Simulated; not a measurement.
## Li3VO4 (Pmn2_1): C_O, q = 0

One charge state (0) of a substitutional impurity in Li3VO4 (Pmn2_1), run in a cell of 64 host atoms with 1 O taken out and 1 C put in.

Calculated with an electronic-structure code; plane-wave PAW DFT, PBEsol; relaxation and single points of a defect supercell.

### 1. Starting point

The cell holds 64 atoms: 24 Li, 8 V, 31 O and 1 C. Cell: a = 9.648 Å, b = 9.648 Å, c = 9.648 Å, α = 98.7°, β = 111.7°, γ = 118.7°. It derives from Li3VO4 (space group Pmn2_1). Nearest the centre at fractional (0.645, 0.668, 0.702): C52 at 0.00 Å, V32 at 1.72 Å, Li10 at 1.96 Å, Li16 at 1.98 Å, Li24 at 1.98 Å, O61 at 2.77 Å, O56 at 2.82 Å, O47 at 2.83 Å.

The host's dielectric constants go in as inputs: (3.25, 3.13, 3.33) for the electrons alone, (6.65, 6.29, 7.70) with the ions, computed on the host (DFPT, PBEsol).

The cell's shortest repeat is 9.6 Å.

### 2. Geometry, PBEsol

Each atom starts 0.05 Å or so off its site in a random direction. Forces are taken at the zone centre alone.

A first try with fixed occupations did not converge (80 cycles in all, 36 s). This run has a Fermi–Dirac width of 0.01 eV.

The input, q0.relax_smeared/input.yaml:

```yaml
crystal:
  lattice:
    - [-6.28601233, 5.41796059, 4.92165774]
    - [6.28601233, -5.41796059, 4.92165774]
    - [6.28601233, 5.41796059, -4.92165774]
  atoms:
    - { symbol: Li, position: [0.33914451, 0.12883346, 0.45779917] }
    - { symbol: Li, position: [0.33914451, 0.62883346, 0.95779917] }
    - { symbol: Li, position: [0.83914451, 0.12883346, 0.95779917] }
    - { symbol: Li, position: [0.83914451, 0.62883346, 0.45779917] }
    - { symbol: Li, position: [0.4210343, 0.38134534, 0.29220083] }
    - { symbol: Li, position: [0.4210343, 0.88134534, 0.79220083] }
    - { symbol: Li, position: [0.9210343, 0.38134534, 0.79220083] }
    - { symbol: Li, position: [0.9210343, 0.88134534, 0.29220083] }
    - { symbol: Li, position: [0.4210343, 0.12883346, 0.03968896] }
    - { symbol: Li, position: [0.4210343, 0.62883346, 0.53968896] }
    - { symbol: Li, position: [0.9210343, 0.12883346, 0.53968896] }
    - { symbol: Li, position: [0.9210343, 0.62883346, 0.03968896] }
    - { symbol: Li, position: [0.33914451, 0.38134534, 0.71031104] }
    - { symbol: Li, position: [0.33914451, 0.88134534, 0.21031104] }
    - { symbol: Li, position: [0.83914451, 0.38134534, 0.21031104] }
    - { symbol: Li, position: [0.83914451, 0.88134534, 0.71031104] }
    - { symbol: Li, position: [0.08861849, 0.25533769, 0.33328079] }
    - { symbol: Li, position: [0.08861849, 0.75533769, 0.83328079] }
    - { symbol: Li, position: [0.58861849, 0.25533769, 0.83328079] }
    - { symbol: Li, position: [0.58861849, 0.75533769, 0.33328079] }
    - { symbol: Li, position: [0.1720569, 0.25533769, 0.91671921] }
    - { symbol: Li, position: [0.1720569, 0.75533769, 0.41671921] }
    - { symbol: Li, position: [0.6720569, 0.25533769, 0.41671921] }
    - { symbol: Li, position: [0.6720569, 0.75533769, 0.91671921] }
    - { symbol: V, position: [0.08546861, 0.0005266, 0.08494202] }
    - { symbol: V, position: [0.08546861, 0.5005266, 0.58494202] }
    - { symbol: V, position: [0.58546861, 0.0005266, 0.58494202] }
    - { symbol: V, position: [0.58546861, 0.5005266, 0.08494202] }
    - { symbol: V, position: [0.16558458, 0.0005266, 0.66505798] }
    - { symbol: V, position: [0.16558458, 0.5005266, 0.16505798] }
    - { symbol: V, position: [0.66558458, 0.0005266, 0.16505798] }
    - { symbol: V, position: [0.66558458, 0.5005266, 0.66505798] }
    - { symbol: O, position: [0.2151926, 0.1676592, 0.27234667] }
    - { symbol: O, position: [0.2151926, 0.6676592, 0.77234667] }
    - { symbol: O, position: [0.7151926, 0.1676592, 0.77234667] }
    - { symbol: O, position: [0.7151926, 0.6676592, 0.27234667] }
    - { symbol: O, position: [0.41314872, 0.32682813, 0.08632059] }
    - { symbol: O, position: [0.41314872, 0.82682813, 0.58632059] }
    - { symbol: O, position: [0.91314872, 0.32682813, 0.58632059] }
    - { symbol: O, position: [0.91314872, 0.82682813, 0.08632059] }
    - { symbol: O, position: [0.2151926, 0.44284594, 0.5475334] }
    - { symbol: O, position: [0.2151926, 0.94284594, 0.0475334] }
    - { symbol: O, position: [0.7151926, 0.44284594, 0.0475334] }
    - { symbol: O, position: [0.7151926, 0.94284594, 0.5475334] }
    - { symbol: O, position: [0.14531253, 0.44284594, 0.97765333] }
    - { symbol: O, position: [0.14531253, 0.94284594, 0.47765333] }
    - { symbol: O, position: [0.64531253, 0.44284594, 0.47765333] }
    - { symbol: O, position: [0.64531253, 0.94284594, 0.97765333] }
    - { symbol: O, position: [0.14531253, 0.1676592, 0.7024666] }
    - { symbol: O, position: [0.14531253, 0.6676592, 0.2024666] }
    - { symbol: O, position: [0.64531253, 0.1676592, 0.2024666] }
    - { symbol: O, position: [0.64531253, 0.6676592, 0.7024666] }
    - { symbol: O, position: [0.37002559, 0.05452164, 0.81550395] }
    - { symbol: O, position: [0.37002559, 0.55452164, 0.31550395] }
    - { symbol: O, position: [0.87002559, 0.05452164, 0.31550395] }
    - { symbol: O, position: [0.87002559, 0.55452164, 0.81550395] }
    - { symbol: O, position: [0.48901769, 0.05452164, 0.43449605] }
    - { symbol: O, position: [0.48901769, 0.55452164, 0.93449605] }
    - { symbol: O, position: [0.98901769, 0.05452164, 0.93449605] }
    - { symbol: O, position: [0.98901769, 0.55452164, 0.43449605] }
    - { symbol: O, position: [0.49050753, 0.32682813, 0.66367941] }
    - { symbol: O, position: [0.49050753, 0.82682813, 0.16367941] }
    - { symbol: O, position: [0.99050753, 0.32682813, 0.16367941] }
    - { symbol: O, position: [0.99050753, 0.82682813, 0.66367941] }
  supercell: [1, 1, 1]
  defects: [{ substitution: { at: 51, symbol: C } }]
basis:
  ecutwfc: 420
  xc_grid: 2
hamiltonian:
  xc: pbesol
kpoints:
  mp_grid: { grid: [1, 1, 1] }
scf:
  occupations: { method: fermi_dirac, width: 0.01 }
  max_iter: 80
output:
  forces: true
  charged_corrections: { epsilon: [3.25, 3.13, 3.33], static_epsilon: [6.65, 6.29, 7.7] }
relax:
  f_tol: 0.02
  max_steps: 80
  random_displacement: { amplitude: 0.05, seed: 8668 }
checkpoint:
  write: "../q0.relax_smeared.run"
  compress: false
  write_wavefunctions: true
  write_every: 100000
```

Launch:

```
$ dft run input.yaml --threads 2 --pin off --max-ram 3768MiB --backend cpu --events-out ev --progress --plain --runs-dir out
```

Numbers of over 12 decimals in the logs are rounded to 6 here.

The program printed:

```text
[... repeated set-up lines and file paths are left out, and long positions are rounded to six places ...]
Engine: dft, aarch64-unknown-linux-gnu
Pseudopotentials: kind: paw
Pseudopotential: Li, paw, valence charge 3, recommended cutoff 420 eV (normal), Li.paw
Pseudopotential: V, paw, valence charge 13, recommended cutoff 420 eV (normal), V.paw
Pseudopotential: O, paw, valence charge 6, recommended cutoff 420 eV (normal), O.paw
Pseudopotential: C, paw, valence charge 4, recommended cutoff 420 eV (normal), C.paw
Functional definition: PBEsol
  exchange = pbesol_x
  correlation = pbesol_c
Crystal: 64 atoms, lattice volume = 670.475 Å³
Basis set: ecut = 420 eV, 13091 PW (Γ), exchange–correlation on 144×144×144 points (8 copies of the dense FFT grid, shifted against one another)
Bands: 247, of which v1, the nominal top of the filled ones, is band 183 counted from 1 (182 counted from 0)
Symmetry: 1 space group operations
k-points: 1
Non-local potential: Li, projectors of the file, l = 0: 3, l = 1: 2, l = 2: 1
Non-local potential: V, projectors of the file, l = 0: 3, l = 1: 2, l = 2: 3, l = 3: 1
Non-local potential: O, projectors of the file, l = 0: 2, l = 1: 2, l = 2: 1
Non-local potential: C, projectors of the file, l = 0: 2, l = 1: 2, l = 2: 1
PAW form: soft (Blöchl's): semilocal exchange-correlation on the pseudo side does not see the compensation charge
PAW frozen core: V, regenerated for the run's functional, and the local potential with it (the file was generated under x = pbe(κ = 0.804, μ = 0.219515), c = pbe(β = 0.066725))
PAW frozen core: O, regenerated for the run's functional, and the local potential with it (the file was generated under x = pbe(κ = 0.804, μ = 0.219515), c = pbe(β = 0.066725))
PAW frozen core: C, regenerated for the run's functional, and the local potential with it (the file was generated under x = pbe(κ = 0.804, μ = 0.219515), c = pbe(β = 0.066725))
PAW one-centre angular grid: Li, 110 points (default); XC on 64 Gauss nodes
PAW one-centre angular grid: V, 590 points (default); XC on 64 Gauss nodes
PAW one-centre angular grid: O, 110 points (default); XC on 64 Gauss nodes
PAW one-centre angular grid: C, 110 points (default); XC on 64 Gauss nodes
Initial density: superposition of atomic densities (neutral atoms: chi_scale 0, normalization atom), corrected by the library's trained network
Initial wavefunctions: pseudopotential atomic-orbital guess
Functional: x = pbesol(κ = 0.804, μ = 0.123457), c = pbesol(β = 0.046)
SCF iter   1: F=—  HF=-45650.740956 eV  |F-HF|=—  |Δ(HF+E_count)|=         —  Δρ=1.88e-2  dr2=1.88e0  ethr=1.77e-3  ⟨swp⟩=5.0  Hψ=813  notcnv=0  defer=38
preconditioner: auto → LDOS  [insulator: Δε(μ)=0.080 eV  Ē_g=11.570 eV  σ=0.010 eV  W_gap=0.96  n_scr=170 (ndim 8)  ℏωp=22.9 eV  f_vac=0.039  D(μ)=7.01/eV (n_scr^D=26)  ε∞_Penn≈4.9  β→1.0]
SCF iter   2: F=—  HF=-45652.246241 eV  |F-HF|=—  |Δ(HF+E_count)|=    1.51e0  Δρ=4.35e-2  dr2=1.12e1  ethr=5.14e-4  ⟨swp⟩=2.0  Hψ=427  notcnv=0  defer=49  recentre
SCF iter   3: F=—  HF=-45650.519286 eV  |F-HF|=—  |Δ(HF+E_count)|=    1.73e0  Δρ=1.84e-2  dr2=1.62e0  ethr=5.14e-4  ⟨swp⟩=2.0  Hψ=340  notcnv=0  defer=49
SCF iter   4: F=—  HF=-45650.428654 eV  |F-HF|=—  |Δ(HF+E_count)|=   9.06e-2  Δρ=4.07e-3  dr2=1.04e-1  ethr=4.43e-4  ⟨swp⟩=1.0  Hψ=285  notcnv=0  defer=49
SCF iter   5: F=—  HF=-45650.416458 eV  |F-HF|=—  |Δ(HF+E_count)|=   1.22e-2  Δρ=7.03e-3  dr2=2.40e-1  ethr=2.84e-5  ⟨swp⟩=2.0  Hψ=343  notcnv=0  defer=49
SCF iter   6: F=—  HF=-45650.417516 eV  |F-HF|=—  |Δ(HF+E_count)|=   1.06e-3  Δρ=8.76e-3  dr2=3.63e-1  ethr=2.84e-5  ⟨swp⟩=2.0  Hψ=295  notcnv=0  defer=49
SCF iter   7: F=—  HF=-45650.409041 eV  |F-HF|=—  |Δ(HF+E_count)|=   8.47e-3  Δρ=4.84e-3  dr2=1.09e-1  ethr=2.84e-5  ⟨swp⟩=1.0  Hψ=198  notcnv=0  defer=49
SCF iter   8: F=—  HF=-45650.406415 eV  |F-HF|=—  |Δ(HF+E_count)|=   2.63e-3  Δρ=1.87e-3  dr2=1.63e-2  ethr=2.84e-5  ⟨swp⟩=1.0  Hψ=198  notcnv=0  defer=49
SCF iter   9: F=—  HF=-45650.406042 eV  |F-HF|=—  |Δ(HF+E_count)|=   3.72e-4  Δρ=1.85e-3  dr2=1.55e-2  ethr=4.46e-6  ⟨swp⟩=2.0  Hψ=199  notcnv=0  defer=49
SCF iter  10: F=—  HF=-45650.405892 eV  |F-HF|=—  |Δ(HF+E_count)|=   1.50e-4  Δρ=1.22e-3  dr2=7.12e-3  ethr=4.22e-6  ⟨swp⟩=1.0  Hψ=285  notcnv=0  defer=49
SCF iter  11: F=—  HF=-45650.405294 eV  |F-HF|=—  |Δ(HF+E_count)|=   5.99e-4  Δρ=7.19e-4  dr2=2.43e-3  ethr=1.94e-6  ⟨swp⟩=1.0  Hψ=198  notcnv=0  defer=49
SCF iter  12: F=—  HF=-45650.405247 eV  |F-HF|=—  |Δ(HF+E_count)|=   4.66e-5  Δρ=1.71e-4  dr2=1.63e-4  ethr=6.64e-7  ⟨swp⟩=1.0  Hψ=198  notcnv=0  defer=49
SCF iter  13: F=—  HF=-45650.405240 eV  |F-HF|=—  |Δ(HF+E_count)|=   7.26e-6  Δρ=8.87e-5  dr2=4.42e-5  ethr=4.45e-8  ⟨swp⟩=2.0  Hψ=251  notcnv=0  defer=49
SCF iter  14: F=—  HF=-45650.405239 eV  |F-HF|=—  |Δ(HF+E_count)|=   3.02e-7  Δρ=1.36e-4  dr2=8.79e-5  ethr=1.21e-8  ⟨swp⟩=2.0  Hψ=294  notcnv=0  defer=49
SCF iter  15: F=—  HF=-45650.405238 eV  |F-HF|=—  |Δ(HF+E_count)|=   1.64e-6  Δρ=7.30e-5  dr2=2.52e-5  ethr=1.21e-8  ⟨swp⟩=1.0  Hψ=198  notcnv=0  defer=49
SCF iter  16: F=-45650.405237 eV  HF=-45650.405237 eV  |F-HF|=5.01e-7  |Δ(HF+E_count)|=   4.84e-7  Δρ=1.36e-5  dr2=9.58e-7  ethr=2.73e-9  ⟨swp⟩=2.0  Hψ=450  notcnv=0
SCF 1 converged in 16 iterations: F = -45650.405237 eV  dr2 = 9.58e-7
  greatest PAW one-centre occupation: 1.000 electrons in one spin orbital (limit 2), on the Li atom at site 9 (counted from 0), in its partial waves of l = 0
relax step   1: F+E_penalty+E_count = -45650.40523675 eV  Δ(F+E_penalty+E_count) = +0.000e0 eV  max|allowed force component| = 4.583e0 eV/Å  Δτ_max = 0.0000 Å  (16 SCF iters, dr2 threshold 1.00e-5 eV, accepted)
[... the SCF cycles and remarks between the steps are left out from here to the last step ...]
relax step   2: F+E_penalty+E_count = -45651.59965088 eV  Δ(F+E_penalty+E_count) = -1.194e0 eV  max|allowed force component| = 2.398e0 eV/Å  Δτ_max = 0.1206 Å  (48 SCF iters, dr2 threshold 1.00e-4 eV, accepted)
relax step   3: F+E_penalty+E_count = -45651.99448644 eV  Δ(F+E_penalty+E_count) = -3.948e-1 eV  max|allowed force component| = 5.951e-1 eV/Å  Δτ_max = 0.2000 Å  (12 SCF iters, dr2 threshold 1.00e-4 eV, accepted)
relax step   4: F+E_penalty+E_count = -45652.03304433 eV  Δ(F+E_penalty+E_count) = -3.856e-2 eV  max|allowed force component| = 5.269e-1 eV/Å  Δτ_max = 0.1552 Å  (12 SCF iters, dr2 threshold 2.21e-5 eV, accepted)
relax step   5: F+E_penalty+E_count = -45652.06679208 eV  Δ(F+E_penalty+E_count) = -3.375e-2 eV  max|allowed force component| = 1.056e-1 eV/Å  Δτ_max = 0.0448 Å  (31 SCF iters, dr2 threshold 1.74e-5 eV, accepted)
relax step   6: F+E_penalty+E_count = -45652.06762187 eV  Δ(F+E_penalty+E_count) = -8.298e-4 eV  max|allowed force component| = 1.029e-2 eV/Å  Δτ_max = 0.0075 Å  (45 SCF iters, dr2 threshold 6.97e-7 eV, accepted)
iter 1 solved again at ethr=1.79e-10 eV; its pass at ethr=3.10e-3 eV (dr2=6.55e-7 eV) is discarded
SCF iter   1: F=—  HF=-45652.067606 eV  |F-HF|=—  |Δ(HF+E_count)|=         —  Δρ=8.22e-6  dr2=6.53e-7  ethr=1.79e-10  ⟨swp⟩=1.0  Hψ=682  notcnv=0  defer=49
SCF iter   2: F=—  HF=-45652.067622 eV  |F-HF|=—  |Δ(HF+E_count)|=   1.66e-5  Δρ=3.13e-5  dr2=4.40e-6  ethr=1.79e-10  ⟨swp⟩=2.0  Hψ=374  notcnv=0  defer=49
SCF iter   3: F=—  HF=-45652.067622 eV  |F-HF|=—  |Δ(HF+E_count)|=   7.47e-8  Δρ=1.79e-5  dr2=1.74e-6  ethr=1.79e-10  ⟨swp⟩=2.0  Hψ=295  notcnv=0  defer=49
SCF iter   4: F=—  HF=-45652.067622 eV  |F-HF|=—  |Δ(HF+E_count)|=   1.40e-8  Δρ=9.62e-6  dr2=7.42e-7  ethr=1.79e-10  ⟨swp⟩=2.0  Hψ=243  notcnv=0  defer=49
SCF iter   5: F=—  HF=-45652.067622 eV  |F-HF|=—  |Δ(HF+E_count)|=   5.92e-9  Δρ=1.03e-5  dr2=8.21e-7  ethr=1.79e-10  ⟨swp⟩=1.0  Hψ=198  notcnv=0  defer=49
SCF iter   6: F=—  HF=-45652.067622 eV  |F-HF|=—  |Δ(HF+E_count)|=   1.45e-8  Δρ=6.80e-6  dr2=4.91e-7  ethr=1.79e-10  ⟨swp⟩=1.0  Hψ=198  notcnv=0  defer=49
SCF iter   7: F=—  HF=-45652.067622 eV  |F-HF|=—  |Δ(HF+E_count)|=   2.31e-8  Δρ=6.15e-6  dr2=3.92e-7  ethr=1.34e-10  ⟨swp⟩=2.0  Hψ=295  notcnv=0  defer=49
SCF iter   8: F=—  HF=-45652.067622 eV  |F-HF|=—  |Δ(HF+E_count)|=   3.26e-8  Δρ=4.21e-6  dr2=1.76e-7  ethr=1.07e-10  ⟨swp⟩=2.0  Hψ=295  notcnv=0  defer=49
SCF iter   9: F=—  HF=-45652.067622 eV  |F-HF|=—  |Δ(HF+E_count)|=   4.52e-9  Δρ=3.99e-6  dr2=1.45e-7  ethr=4.80e-11  ⟨swp⟩=2.0  Hψ=295  notcnv=0  defer=49
SCF iter  10: F=—  HF=-45652.067622 eV  |F-HF|=—  |Δ(HF+E_count)|=   3.41e-9  Δρ=4.32e-6  dr2=1.47e-7  ethr=3.95e-11  ⟨swp⟩=2.0  Hψ=295  notcnv=0  defer=49
SCF iter  11: F=—  HF=-45652.067622 eV  |F-HF|=—  |Δ(HF+E_count)|=   1.41e-9  Δρ=3.69e-6  dr2=1.14e-7  ethr=3.95e-11  ⟨swp⟩=1.0  Hψ=198  notcnv=0  defer=49
SCF iter  12: F=-45652.067622 eV  HF=-45652.067622 eV  |F-HF|=3.70e-8  |Δ(HF+E_count)|=   4.98e-9  Δρ=3.29e-6  dr2=8.77e-8  ethr=2.73e-11  ⟨swp⟩=3.0  Hψ=436  notcnv=0
SCF 7 converged in 12 iterations: F = -45652.067622 eV  dr2 = 8.77e-8
relax step   7: F+E_penalty+E_count = -45652.06762216 eV  Δ(F+E_penalty+E_count) = -2.953e-7 eV  max|allowed force component| = 1.056e-2 eV/Å  Δτ_max = 0.0000 Å  (12 SCF iters, accepted)
NSCF: frozen V_eff on 1 k-points
the band table was solved once a step of the walk had ended and its energy, with any forces and stress, was formed, with the checks that follow a solve (935 applications of the Hamiltonian). They found nothing against the state; [...]
SCF converged after 12 iterations
Free energy (F): -45652.067622 eV
Harris-Foulkes:  -45652.067622 eV  (|F-HF|=3.70e-8)
Internal energy: -45652.040699 eV  (E = F + TS)
E sigma→0 (E₀):  -45652.054161 eV
Entropy (-TS):   -0.026923 eV (-0.421 meV/atom)
Fermi energy:    4.890959 eV
--- Per-component energies (eV) ---
  E_band       = -4895.076232
  E_kinetic    = 8744.404682
  E_local      = -28946.754683  (includes V_loc(G=0)·N_el)
  E_nonlocal   = 342.277371
  E_hartree    = 11260.637641
  E_xc         = -3605.644650
  E_vxc        = -4617.581874  (∫ρ·V_xc dr)
  E_paw        = -13958.593671  (= ΣΔE_a)
  E_vpaw       = -2938.779063  (= ΣTr[D̂ρ^β])
  E_aug_tail   = 0.078934  (compensation charges beyond the density's cutoff)
  E_ewald      = -19490.758782
  E_core_change = 2.312458  (= ΣΔE_core)
  E_smearing   = -0.026923  (= −TS)
  E_closure    = 0.000000  (closes the sum)
  Σ components = -45652.067622   (vs F -45652.067622, Δ=0.00e0)
--- Forces (eV/Å), atoms counted from 1 ---
  atom   1  Li    -0.00310693    -0.00322806     0.00036655
  atom   2  Li     0.00162393     0.00035140     0.00004724
  [... 7 atoms left out ...]
  atom  10  Li    -0.00004015    -0.00089302     0.00226877
  [... 2 atoms left out ...]
  atom  13  Li     0.00255574     0.00011260    -0.00302388
  [... 2 atoms left out ...]
  atom  16  Li     0.00059760    -0.00163627    -0.00231841
  [... 7 atoms left out ...]
  atom  24  Li    -0.00625487    -0.00708919     0.00384416
  [... 7 atoms left out ...]
  atom  32  V      0.00183166     0.00056423     0.00558514
  [... 14 atoms left out ...]
  atom  47  O     -0.00348537     0.00255410    -0.00232735
  [... 4 atoms left out ...]
  atom  52  C      0.00430022     0.01056317     0.00131281
  [... 3 atoms left out ...]
  atom  56  O     -0.00555964    -0.00240218    -0.00342734
  [... 4 atoms left out ...]
  atom  61  O     -0.00556642     0.00181804     0.00091704
  [... 2 atoms left out ...]
  atom  64  O     -0.00064623     0.00058880    -0.00091617
  max |Σ_I F_I| component: 7.20e-5 eV/Å
--- Band table (eV) ---
  k-point 0: bands = ["-59.7723", "-59.7626", "-59.7613", "-59.7590", [... 239 left out ...] "13.6784", "13.8295", "13.9357", "13.9914"]
--- Relaxed structure (7 steps of the walk, 7 accepted, 0 SCFs on fresh bases) ---
  F+E_penalty+E_count = -45652.06762216 eV   max|allowed force component| = 1.056e-2 eV/Å
  atoms:
    - { symbol: Li, position: [0.332337, 0.121738, 0.453914] }
    - { symbol: Li, position: [0.337606, 0.628426, 0.957339] }
    [... 7 atoms left out ...]
    - { symbol: Li, position: [0.405257, 0.629796, 0.529291] }
    [... 2 atoms left out ...]
    - { symbol: Li, position: [0.344413, 0.384127, 0.709750] }
    [... 2 atoms left out ...]
    - { symbol: Li, position: [0.853321, 0.903545, 0.712734] }
    [... 7 atoms left out ...]
    - { symbol: Li, position: [0.672972, 0.764634, 0.932457] }
    [... 7 atoms left out ...]
    - { symbol: V, position: [0.666994, 0.476971, 0.660034] }
    [... 14 atoms left out ...]
    - { symbol: O, position: [0.646502, 0.435426, 0.470182] }
    [... 4 atoms left out ...]
    - { symbol: C, position: [0.639090, 0.653528, 0.702761] }
    [... 3 atoms left out ...]
    - { symbol: O, position: [0.878281, 0.549816, 0.818622] }
    [... 4 atoms left out ...]
    - { symbol: O, position: [0.485828, 0.312684, 0.662706] }
    [... 2 atoms left out ...]
    - { symbol: O, position: [0.988866, 0.827320, 0.664208] }
```

Wall time 2.3 min (2 threads of Arm Neoverse V1, shared host); peak memory 0.94 GiB; 4.4 min of CPU time.

Relaxation path:

```
step  energy less that of the first step (eV)  largest force component (eV/Å)
   1                                   0.0000                          4.5833
   2                                  -1.1944                          2.3979
   3                                  -1.5892                          0.5951
   4                                  -1.6278                          0.5269
   5                                  -1.6616                          0.1056
   6                                  -1.6624                          0.0103
   7                                  -1.6624                          0.0106
```

The atoms that moved most (Å, from the sites as typed, ahead of the random displacement, the mean shift of all atoms taken out):

```
atom      dx      dy      dz  length
 V32  -0.186   0.110  -0.078   0.230
Li16   0.068  -0.028   0.173   0.188
Li24   0.154   0.042  -0.021   0.161
Li10   0.042  -0.145  -0.015   0.152
 C52  -0.046   0.047  -0.095   0.116
 O61  -0.064   0.048  -0.082   0.114
 O56  -0.060   0.089   0.008   0.108
 O47  -0.099   0.008   0.012   0.100
```

The largest force component ends at 0.0106 eV/Å, within the tolerance of 0.02 eV/Å. The energy fell by 1.66 eV, counted from the randomly displaced start.

Neighbours of C52 at the end:

```
atom  distance (Å)
 V32         1.858
Li10         2.131
Li24         2.140
Li16         2.259
 O61         2.771
Li13         2.820
 O56         2.868
 O47         2.882
```

(Part 1 of 2 ends here.)

[Logs are printed without paths, hosts, clocks, repeated set-up lines and the standing remarks that a program may print on its own settings, such as how far it seeks lower states.]

[Hosts, paths, dates, database ids (printed as entryN), source tags and the programs' standing remarks are cut or masked in the printed files.]

[A defect's name tells the site on which it was built; relaxed atoms can leave that site.]

[For some hosts the program warned that the k-mesh of the response run may be too coarse for force constants and the static dielectric constant; such warnings are not shown here.]
